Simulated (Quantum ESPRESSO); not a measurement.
# ZrO2: polar orthorhombic against tetragonal under pressure

Which form of ZrO2 has the lower enthalpy, and does pressure change the order? Both are relaxed at the same set pressures.

Calculated with Quantum ESPRESSO 7.5, PBEsol, PseudoDojo 0.4.1 norm-conserving potentials, cutoff 1170 eV, Fermi–Dirac smearing 0.02 eV, k-mesh 5×6×6, no spin polarisation, no spin-orbit coupling.

The tetragonal cell takes smearing 0.02 eV and a 8×8×6 mesh.

Near zero pressure the polar orthorhombic cell (Pca2_1, 12 atoms) is a = 5.2533 Å, b = 5.0486 Å, c = 5.0681 Å, α = 90.00°, β = 90.00°, γ = 90.00°; the tetragonal cell (P4_2/nmc, 6 atoms) is a = 3.5827 Å, b = 3.5827 Å, c = 5.1741 Å, α = 90.00°, β = 90.00°, γ = 90.00°.

```csv
P (GPa),"V, polar orthorhombic (Å³)","V, tetragonal (Å³)",ΔE (meV),ΔH = ΔE + PΔV (meV)
−4,34.285,33.981,26.7,34.2
5,32.846,32.383,26.3,11.8
10,32.129,31.674,25.8,−2.7
15,31.427,31.051,19.3,−15.9
20,30.685,30.492,−1.1,−25.2
```

Values are for a formula unit, differences are tetragonal less polar orthorhombic, and 1 GPa Å³ = 6.2415 meV. **Question.** Give ΔH at 0 GPa, a row left out above, and the pressure at which the two forms cross, if they do.

Least squares with ΔH = h0 + h1 P + h2 P² gives h0 = 23.6 meV, h1 = −2.70 meV/GPa and h2 = 0.011 meV/GPa². Since dH/dP = V, the slope should equal ΔV: −0.396 Å³ × 6.2415 = −2.47 meV/GPa at 0 GPa. At 0 GPa the fit gives 23.6 meV. The run itself gives 25.4 meV, so the estimate misses by 1.8 meV; the fitted rows themselves lie up to 1.4 meV off the law.

ΔH passes through zero at 9.1 GPa, above which the tetragonal form is lower. This compares two forms alone, at zero temperature, without vibrations or barriers; other forms may lie lower.

Measured cost of this study's runs, whether or not they are used above (Quantum ESPRESSO's pw.x, PBEsol, ZrO2, cutoff 1170.1 eV), on shared hosts:

| run | atoms | k-mesh | hardware | runs | wall time |
| --- | --- | --- | --- | --- | --- |
| cell relaxation | 12 | 5×6×6 | 8 MPI ranks of Arm Neoverse V1 | 1 | 3.9 min |
| cell relaxation and bands at fixed density | 12 | 5×6×6 | 8 MPI ranks of Arm Neoverse V1 | 6 | 4.9 to 31 min each |
| cell relaxation | 6 | 8×8×6 | 8 MPI ranks of Arm Neoverse N1 | 1 | 99 s |
| cell relaxation and bands at fixed density | 6 | 8×8×6 | 8 MPI ranks of Arm Neoverse N1 | 6 | 1.9 to 6.4 min each |

[Logs are printed without paths, hosts, clocks, repeated set-up lines and the standing remarks that a program may print on its own settings, such as how far it seeks lower states.]
